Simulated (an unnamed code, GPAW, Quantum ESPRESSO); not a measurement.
# Bands by layer and vacuum level of monolayer BiTeBr, part 5 of 9

Aim: the bands that angle-resolved photoemission would see on monolayer BiTeBr, and the vacuum level.

unnamed code, Quantum ESPRESSO 7.5 and GPAW 26.7.0; DFT, PBEsol, plane-wave PAW, default files, scalar-relativistic (the session's first sound run).

So far, gap on the k-mesh (eV): step 3 (relaxation, PBEsol) 1.78; step 4 (layer-resolved bands, DOS and potential, PBEsol) 1.78; step 5 (with spin–orbit coupling, PBEsol spin-orbit) 0.859; step 6 (Quantum ESPRESSO: self-consistent run) 1.77.

**8. Projected DOS and spectra**

Level of this step: DFT, PBEsol, plane waves, norm-conserving PseudoDojo pseudopotentials, scalar-relativistic (Quantum ESPRESSO).

projwfc.x splits the states by atom and shell, which the spectra need, since each shell has its own cross section.

projwfc.in

```
&projwfc
  prefix = 'pes'
  outdir = './tmp'
  filpdos = 'pes'
  ngauss = 0
  degauss = 0.00882
  DeltaE = 0.05
  Emin = -31.15
  Emax = 10.85
/
```

Launch:

```console
OMP_NUM_THREADS=1 mpirun -n 8 projwfc.x -in projwfc.in > projwfc.out
```

The program printed:

```text
[banner, memory and clock lines left out]
Program PROJWFC v.7.5 starts

          URL

     ./tmp/pes.save/

     IMPORTANT: XC functional enforced from input :
     Exchange-correlation= PBESOL
                           (   1   4  10   8   0   0   0)
     Any further DFT definition will be discarded
     Please, verify this is what you really want

     Adding external electric field

     Computed dipole along edir(3) :
        Dipole                0.1113 Ry au,          0.2829 Debye
        Dipole field          0.0007 Ry au,

        Potential amp.       -0.0492 Ry
        Total length         33.7331 bohr

     Gaussian broadening (read from input): ngauss,degauss=   0    0.008820

     Calling projwave ....
     one sub-group per band group will be used

     linear algebra parallelized on   4 procs

  Problem Sizes
  natomwfc =           22
  nx       =           11
  nbnd     =           27
  nkstot   =           20
  npwx     =         2932
  nkb      =           54

     Atomic states used for projection
     (read from pseudopotential files):

     state #   1: atom   1 (Te ), wfc  1 (l=2 m= 1)
     state #   2: atom   1 (Te ), wfc  1 (l=2 m= 2)
     state #   3: atom   1 (Te ), wfc  1 (l=2 m= 3)
     state #   4: atom   1 (Te ), wfc  1 (l=2 m= 4)
     state #   5: atom   1 (Te ), wfc  1 (l=2 m= 5)
     state #   6: atom   1 (Te ), wfc  2 (l=0 m= 1)
     state #   7: atom   1 (Te ), wfc  3 (l=1 m= 1)
     state #   8: atom   1 (Te ), wfc  3 (l=1 m= 2)
     state #   9: atom   1 (Te ), wfc  3 (l=1 m= 3)
     state #  10: atom   2 (Bi ), wfc  1 (l=2 m= 1)
     state #  11: atom   2 (Bi ), wfc  1 (l=2 m= 2)
     state #  12: atom   2 (Bi ), wfc  1 (l=2 m= 3)
     state #  13: atom   2 (Bi ), wfc  1 (l=2 m= 4)
     state #  14: atom   2 (Bi ), wfc  1 (l=2 m= 5)
     state #  15: atom   2 (Bi ), wfc  2 (l=0 m= 1)
     state #  16: atom   2 (Bi ), wfc  3 (l=1 m= 1)
     state #  17: atom   2 (Bi ), wfc  3 (l=1 m= 2)
     state #  18: atom   2 (Bi ), wfc  3 (l=1 m= 3)
     state #  19: atom   3 (Br ), wfc  1 (l=0 m= 1)
     state #  20: atom   3 (Br ), wfc  2 (l=1 m= 1)
     state #  21: atom   3 (Br ), wfc  2 (l=1 m= 2)
     state #  22: atom   3 (Br ), wfc  2 (l=1 m= 3)

 k =   0.0000000000  0.0000000000  0.0000000000
==== e(   1) =   -37.25590 eV ====
     psi = 0.771*[#   4]+0.126*[#   5]+0.089*[#   3]+0.014*[#   2]
    |psi|^2 = 1.000
==== e(   2) =   -37.25590 eV ====
     psi = 0.771*[#   5]+0.126*[#   4]+0.089*[#   2]+0.014*[#   3]
    |psi|^2 = 1.000
==== e(   3) =   -37.24642 eV ====
     psi = 0.871*[#   2]+0.100*[#   5]+0.026*[#   3]+0.003*[#   4]
    |psi|^2 = 1.000
==== e(   4) =   -37.24642 eV ====
     psi = 0.871*[#   3]+0.100*[#   4]+0.026*[#   2]+0.003*[#   5]
    |psi|^2 = 1.000
==== e(   5) =   -37.24161 eV ====
     psi = 1.000*[#   1]
    |psi|^2 = 1.000
==== e(   6) =   -23.88387 eV ====
     psi = 0.840*[#  14]+0.101*[#  13]+0.051*[#  11]+0.006*[#  12]+0.001*[#   8]

    |psi|^2 = 1.000
==== e(   7) =   -23.88387 eV ====
     psi = 0.840*[#  13]+0.101*[#  14]+0.051*[#  12]+0.006*[#  11]+0.001*[#   9]

    |psi|^2 = 1.000
==== e(   8) =   -23.86418 eV ====
     psi = 0.999*[#  10]
    |psi|^2 = 1.000
==== e(   9) =   -23.85940 eV ====
     psi = 0.589*[#  12]+0.353*[#  11]+0.036*[#  13]+0.022*[#  14]
    |psi|^2 = 1.000
==== e(  10) =   -23.85940 eV ====
     psi = 0.589*[#  11]+0.353*[#  12]+0.036*[#  14]+0.022*[#  13]
    |psi|^2 = 1.000
==== e(  11) =   -15.97585 eV ====
     psi = 0.805*[#  19]+0.125*[#  15]+0.033*[#  16]+0.021*[#   6]+0.010*[#   7]
          +0.005*[#  20]
    |psi|^2 = 1.000
==== e(  12) =   -13.48717 eV ====
     psi = 0.421*[#   6]+0.354*[#  15]+0.094*[#  19]+0.089*[#  16]+0.029*[#   7]
          +0.013*[#  20]
    |psi|^2 = 0.999
==== e(  13) =    -9.65900 eV ====
     psi = 0.435*[#   6]+0.372*[#  15]+0.055*[#   7]+0.049*[#  19]+0.048*[#  16]
          +0.040*[#  20]
    |psi|^2 = 0.999
==== e(  14) =    -3.52294 eV ====
     psi = 0.770*[#  20]+0.111*[#   7]+0.071*[#  16]+0.021*[#   6]+0.015*[#  15]
          +0.004*[#  19]
    |psi|^2 = 0.992
==== e(  15) =    -3.22363 eV ====
     psi = 0.737*[#  21]+0.137*[#  22]+0.092*[#  17]+0.017*[#  18]+0.009*[#   8]
          +0.002*[#   9]
    |psi|^2 = 0.994
==== e(  16) =    -3.22363 eV ====
     psi = 0.737*[#  22]+0.137*[#  21]+0.092*[#  18]+0.017*[#  17]+0.009*[#   9]
          +0.002*[#   8]
    |psi|^2 = 0.994
[...]
psi = 0.662*[#   7]+0.123*[#  15]+0.122*[#  20]+0.070*[#  16]+0.006*[#  19]
          +0.002*[#   6]
[...]
psi = 0.701*[#   8]+0.206*[#  17]+0.062*[#  21]+0.009*[#   9]+0.003*[#  18]

[...]
psi = 0.701*[#   9]+0.206*[#  18]+0.062*[#  22]+0.009*[#   8]+0.003*[#  17]

[...]
psi = 0.664*[#  16]+0.111*[#   7]+0.097*[#   6]+0.039*[#  19]+0.039*[#  20]
          +0.009*[#  15]
[...]
psi = 0.459*[#  18]+0.197*[#  17]+0.182*[#   9]+0.078*[#   8]+0.038*[#  22]
          +0.016*[#  21]
[...]
psi = 0.459*[#  17]+0.197*[#  18]+0.182*[#   8]+0.078*[#   9]+0.038*[#  21]
          +0.016*[#  22]
[...]
psi = 0.002*[#  16]
[...]
psi = 0.010*[#   7]+0.002*[#  16]+0.002*[#  20]
[...]
psi = 0.004*[#  20]
[...]
k =   0.0000000000  0.1924500897  0.0000000000
[...]
psi = 0.892*[#   4]+0.108*[#   3]
[...]
psi = 0.884*[#   5]+0.116*[#   2]
[...]
psi = 0.892*[#   3]+0.108*[#   4]
[...]
psi = 0.884*[#   2]+0.116*[#   5]
[...]
psi = 0.999*[#   1]
[...]
psi = 0.876*[#  13]+0.112*[#  12]+0.008*[#  10]
[...]
psi = 0.899*[#  14]+0.099*[#  11]+0.001*[#   8]
[...]
psi = 0.824*[#  12]+0.091*[#  13]+0.084*[#  10]
[...]
psi = 0.907*[#  10]+0.061*[#  12]+0.031*[#  13]
[...]
psi = 0.900*[#  11]+0.099*[#  14]
[...]
psi = 0.827*[#  19]+0.094*[#  15]+0.029*[#  16]+0.022*[#  18]+0.013*[#   6]
          +0.006*[#   7]+0.004*[#  20]+0.002*[#   9]+0.002*[#  22]
[...]
psi = 0.407*[#   6]+0.369*[#  15]+0.082*[#  19]+0.068*[#  16]+0.026*[#   7]
          +0.018*[#  18]+0.016*[#   9]+0.011*[#  20]+0.002*[#  22]
[...]
+0.027*[#  20]+0.007*[#  22]+0.006*[#  18]+0.002*[#   9]
[...]
+0.029*[#  16]+0.019*[#  15]+0.005*[#  19]+0.004*[#   6]
[...]
k =   0.1666666667  0.4811252243  0.0000000000
[...]
+0.002*[#   6]+0.001*[#   7]+0.001*[#  19]
[...]
+0.003*[#  21]+0.003*[#  20]
[...]
+0.002*[#   8]+0.001*[#  15]
[...]
+0.007*[#   9]+0.004*[#  15]
[...]
+0.005*[#   6]+0.001*[#  19]
[...]
+0.008*[#  22]+0.002*[#  15]
[...]
k =   0.1666666667 -0.4811252243  0.0000000000
[...]
+0.002*[#   6]+0.001*[#   7]+0.001*[#  19]
[...]
+0.003*[#  21]+0.003*[#  20]
[...]
k =   0.1666666667 -0.2886751346  0.0000000000
[...]
+0.022*[#  17]+0.019*[#  20]+0.008*[#  15]+0.008*[#  18]
[...]
k =   0.1666666667 -0.0962250449  0.0000000000
[...]
psi = 0.999*[#   1]
[...]
psi = 0.002*[#  17]
[...]
k =   0.3333333333  0.1924500897  0.0000000000
[...]
+0.003*[#  18]+0.002*[#  20]+0.002*[#   6]+0.002*[#  15]
[...]
psi = 0.001*[#  16]
[...]
k =   0.3333333333  0.3849001794  0.0000000000
[...]
+0.002*[#   6]+0.001*[#   7]+0.001*[#  19]
[...]
k =   0.3333333333  0.5773502691  0.0000000000
[...]
psi = 1.000*[#   1]
[...]
psi = 1.000*[#  10]
[...]
psi = 0.018*[#  16]
[...]
k =   0.3333333333 -0.3849001794  0.0000000000
[...]
+0.002*[#   6]+0.001*[#   7]+0.001*[#  19]
[...]
k =   0.3333333333 -0.1924500897  0.0000000000
[...]
psi = 0.997*[#   1]+0.002*[#   5]
[...]
+0.003*[#  18]+0.002*[#  20]+0.002*[#   6]+0.002*[#  15]
[...]
psi = 0.011*[#  16]+0.003*[#  17]
[...]
psi = 0.001*[#  16]
[...]
k =   0.3333333333  0.0000000000  0.0000000000
[...]
psi = 0.998*[#   1]+0.002*[#   4]
[...]
psi = 0.756*[#  11]+0.241*[#  14]
[...]
+0.029*[#  18]+0.019*[#  20]+0.008*[#  15]+0.001*[#  12]
[...]
psi = 0.002*[#  17]
[...]
k =  -0.5000000000 -0.2886751346  0.0000000000
[...]
psi = 0.995*[#   1]+0.004*[#   5]+0.001*[#   4]
[...]
+0.002*[#   6]+0.002*[#   7]+0.001*[#  19]
[...]
psi = 0.003*[#  17]+0.002*[#  20]
[...]
psi = 0.002*[#  17]+0.002*[#  16]+0.001*[#   7]
[...]
psi = 0.003*[#  17]+0.002*[#   7]+0.001*[#  16]
[...]
k =  -0.5000000000 -0.0962250449  0.0000000000
[...]
psi = 0.997*[#   1]+0.001*[#   4]
[...]
+0.002*[#   6]+0.001*[#   7]+0.001*[#  19]
[...]
psi = 0.004*[#  18]+0.002*[#   7]+0.002*[#  17]
[...]
k =  -0.5000000000  0.0962250449  0.0000000000
[...]
psi = 0.756*[#   2]+0.116*[#   3]+0.110*[#   5]+0.017*[#   4]
[...]
psi = 0.729*[#   3]+0.137*[#   4]+0.112*[#   2]+0.022*[#   5]
[...]
psi = 0.997*[#   1]+0.001*[#   4]
[...]
+0.002*[#   6]+0.001*[#   7]+0.001*[#  19]
[...]
psi = 0.892*[#  10]+0.089*[#  13]+0.010*[#  12]+0.007*[#  14]
[...]
+0.011*[#  19]+0.002*[#  15]
[...]
+0.001*[#  22]
[...]
psi = 0.008*[#  16]+0.007*[#  18]+0.002*[#   8]+0.002*[#  21]
[...]
psi = 0.004*[#  18]+0.002*[#   7]+0.002*[#  17]
[...]
psi = 0.006*[#  16]+0.003*[#  18]+0.003*[#  17]+0.002*[#   8]
[...]
k =  -0.5000000000 -0.8660254037  0.0000000000
[...]
psi = 0.624*[#   4]+0.208*[#   5]+0.126*[#   3]+0.042*[#   2]
[...]
psi = 0.624*[#   3]+0.208*[#   2]+0.126*[#   4]+0.042*[#   5]
[...]
psi = 0.995*[#   1]+0.004*[#   5]+0.001*[#   4]
[...]
+0.002*[#   6]+0.002*[#   7]+0.001*[#  19]
[...]
psi = 0.553*[#  13]+0.197*[#  12]+0.184*[#  14]+0.066*[#  11]
[...]
+0.001*[#  20]
[...]
+0.011*[#   7]+0.010*[#   9]+0.009*[#  18]+0.007*[#  16]+0.006*[#  22]
          +0.003*[#  19]+0.002*[#  20]
[...]
+0.016*[#  19]+0.011*[#  21]+0.009*[#   9]+0.004*[#  20]+0.004*[#  16]
          +0.004*[#  22]+0.001*[#  11]
[...]
+0.066*[#  20]+0.055*[#  18]+0.050*[#   7]+0.043*[#   9]+0.024*[#   6]
          +0.006*[#  19]+0.002*[#  15]
[...]
+0.041*[#   8]+0.037*[#   6]+0.030*[#  22]+0.028*[#  18]+0.014*[#  19]
          +0.014*[#   9]
[...]
+0.034*[#   8]
[...]
psi = 0.289*[#  21]+0.257*[#   8]+0.096*[#  22]+0.092*[#  20]+0.089*[#   7]
          +0.086*[#   9]+0.065*[#  15]+0.006*[#  17]+0.005*[#  16]+0.004*[#   6]
          +0.002*[#  18]
[...]
psi = 0.435*[#   7]+0.286*[#  20]+0.081*[#   8]+0.058*[#  15]+0.027*[#   9]
          +0.026*[#  21]+0.023*[#  17]+0.021*[#  16]+0.009*[#  22]+0.008*[#   6]
          +0.008*[#  18]+0.002*[#  19]
[...]
psi = 0.406*[#   9]+0.267*[#  22]+0.135*[#   8]+0.089*[#  21]+0.067*[#  18]
          +0.022*[#  17]+0.002*[#  12]
[...]
==== e(  20) =     0.95858 eV ====
     psi = 0.342*[#  16]+0.166*[#   7]+0.144*[#  17]+0.080*[#  20]+0.048*[#  18]
          +0.037*[#   6]+0.030*[#   8]+0.022*[#  21]+0.016*[#  19]+0.010*[#   9]
          +0.007*[#  22]+0.002*[#  15]
    |psi|^2 = 0.905
==== e(  21) =     1.90787 eV ====
     psi = 0.212*[#  16]+0.180*[#  17]+0.134*[#   8]+0.104*[#   7]+0.082*[#  21]
          +0.060*[#  18]+0.045*[#   9]+0.037*[#  20]+0.027*[#  22]+0.007*[#   6]
          +0.003*[#  19]
    |psi|^2 = 0.891
==== e(  22) =     1.95188 eV ====
     psi = 0.425*[#  18]+0.234*[#   9]+0.142*[#  17]+0.078*[#   8]+0.070*[#  22]
          +0.023*[#  21]
    |psi|^2 = 0.972
==== e(  23) =     3.56691 eV ====
     psi = 0.023*[#   7]+0.010*[#  17]+0.004*[#  16]+0.003*[#  18]+0.003*[#   8]
          +0.001*[#   6]+0.001*[#  21]
    |psi|^2 = 0.048
==== e(  24) =     6.12026 eV ====
     psi = 0.011*[#  16]+0.005*[#  17]+0.003*[#  20]+0.002*[#   8]+0.002*[#  18]
          +0.001*[#   7]
    |psi|^2 = 0.028
==== e(  25) =     6.26539 eV ====
     psi = 0.003*[#  17]+0.002*[#  20]
    |psi|^2 = 0.007
==== e(  26) =     6.54581 eV ====
     psi = 0.002*[#  17]+0.002*[#  16]+0.001*[#   7]
    |psi|^2 = 0.007
==== e(  27) =     7.02859 eV ====
     psi = 0.003*[#  17]+0.002*[#   7]+0.001*[#  16]
    |psi|^2 = 0.008

Lowdin Charges:

     Atom #   1: total charge =  16.1472, s =  1.8788,
     Atom #   1: total charge =  16.1472, p =  4.2695, pz=  1.4578, px=  1.4059, py=  1.4059,
     Atom #   1: total charge =  16.1472, d =  9.9989, dz2=  1.9999, dxz=  1.9997, dyz=  1.9997, dx2-y2=  1.9998, dxy=  1.9998,
     Atom #   2: total charge =  14.4673, s =  1.9805,
     Atom #   2: total charge =  14.4673, p =  2.4878, pz=  0.8169, px=  0.8354, py=  0.8354,
     Atom #   2: total charge =  14.4673, d =  9.9990, dz2=  1.9999, dxz=  1.9997, dyz=  1.9997, dx2-y2=  1.9998, dxy=  1.9998,
     Atom #   3: total charge =   7.2809, s =  1.9452,
     Atom #   3: total charge =   7.2809, p =  5.3357, pz=  1.7710, px=  1.7823, py=  1.7823,
     Atom #   3: total charge =   7.2809, d =  0.0000, dz2=  0.0000, dxz=  0.0000, dyz=  0.0000, dx2-y2=  0.0000, dxy=  0.0000,
     Spilling Parameter:   0.0028
```

Numbers from this step:

- gap from the DOS mesh: 1.771 eV
- share of occupied states in no projected shell: 0.0038 of the occupied states in the window

Simulated valence spectra by photon energy, shown to 13 eV, since a deeper line would dwarf them at some energies; the 100 % can be that line's tail at the edge; this run's widths, added to any smearing of the DOS itself: Gaussian 0.15 eV, Lorentzian 0.2 eV plus 0.08 an eV of depth. Table of intensity by binding energy, zero at the valence-band maximum; values in % of the maximum within 13 eV:

| binding energy (eV) | 21.2 eV | 40.8 eV | 1486.7 eV | 8047.8 eV |
| --- | --- | --- | --- | --- |
| -1.0 | 2.89 | 3.94 | 3.79 | 4.58 |
| -0.5 | 6.46 | 7.83 | 7.51 | 9.11 |
| 0.0 | 45.2 | 51.5 | 48.3 | 61.0 |
| 0.5 | 79.8 | 85.9 | 83.0 | 97.7 |
| 1.0 | 94.0 | 95.7 | 94.4 | 96.4 |
| 1.5 | 74.2 | 68.3 | 72.8 | 70.3 |
| 2.0 | 59.1 | 49.6 | 55.1 | 55.6 |
| 2.5 | 71.6 | 65.0 | 66.2 | 73.9 |
| 3.0 | 63.2 | 62.9 | 58.8 | 72.0 |
| 3.5 | 40.3 | 43.9 | 38.3 | 50.6 |
| 4.0 | 25.7 | 29.6 | 25.2 | 34.6 |
| 4.5 | 7.56 | 9.77 | 8.89 | 12.4 |
| 5.0 | 3.50 | 5.52 | 5.44 | 7.91 |
| 5.5 | 2.19 | 4.30 | 4.57 | 7.07 |
| 6.0 | 1.60 | 3.89 | 4.47 | 7.43 |
| 6.5 | 1.33 | 3.87 | 4.91 | 8.81 |
| 7.0 | 1.28 | 4.22 | 6.13 | 12.0 |
| 7.5 | 1.61 | 5.34 | 9.38 | 20.1 |
| 8.0 | 2.81 | 8.44 | 18.3 | 42.2 |
| 8.5 | 3.86 | 11.6 | 26.9 | 64.0 |
| 9.0 | 4.06 | 13.1 | 30.0 | 71.2 |
| 9.5 | 3.41 | 11.9 | 26.0 | 61.0 |
| 10.0 | 3.01 | 9.98 | 21.5 | 50.5 |
| 10.5 | 3.92 | 11.6 | 26.6 | 64.2 |
| 11.0 | 3.49 | 12.7 | 28.6 | 68.4 |
| 11.5 | - | 11.7 | 24.9 | 57.5 |
| 12.0 | - | 9.53 | 18.7 | 40.3 |
| 12.5 | - | 8.53 | 16.3 | 32.5 |

Spectra as before, but with a recipe of its own (widths, and in some runs the light), which changes peak heights and what is resolved: Gaussian 0.15 eV, Lorentzian 0.2 eV plus 0.08 times the binding energy, linear light, analyser at 0°, emission 45° from the normal, Fermi edge at 77 K; some photon energies differ too.

(Part 5 of 9 ends here.)

[Logs are printed without paths, hosts, clocks, repeated set-up lines and the standing remarks that a program may print on its own settings, such as how far it seeks lower states.]

[Hosts, paths, dates, database ids (printed as entryN), source tags and the programs' standing remarks are cut or masked in the printed files.]

[Maps of the electrostatic potential energy from the unnamed code leave out the sawtooth potential of an applied field or a dipole correction, so their vacuum need not be flat; work functions include it.]
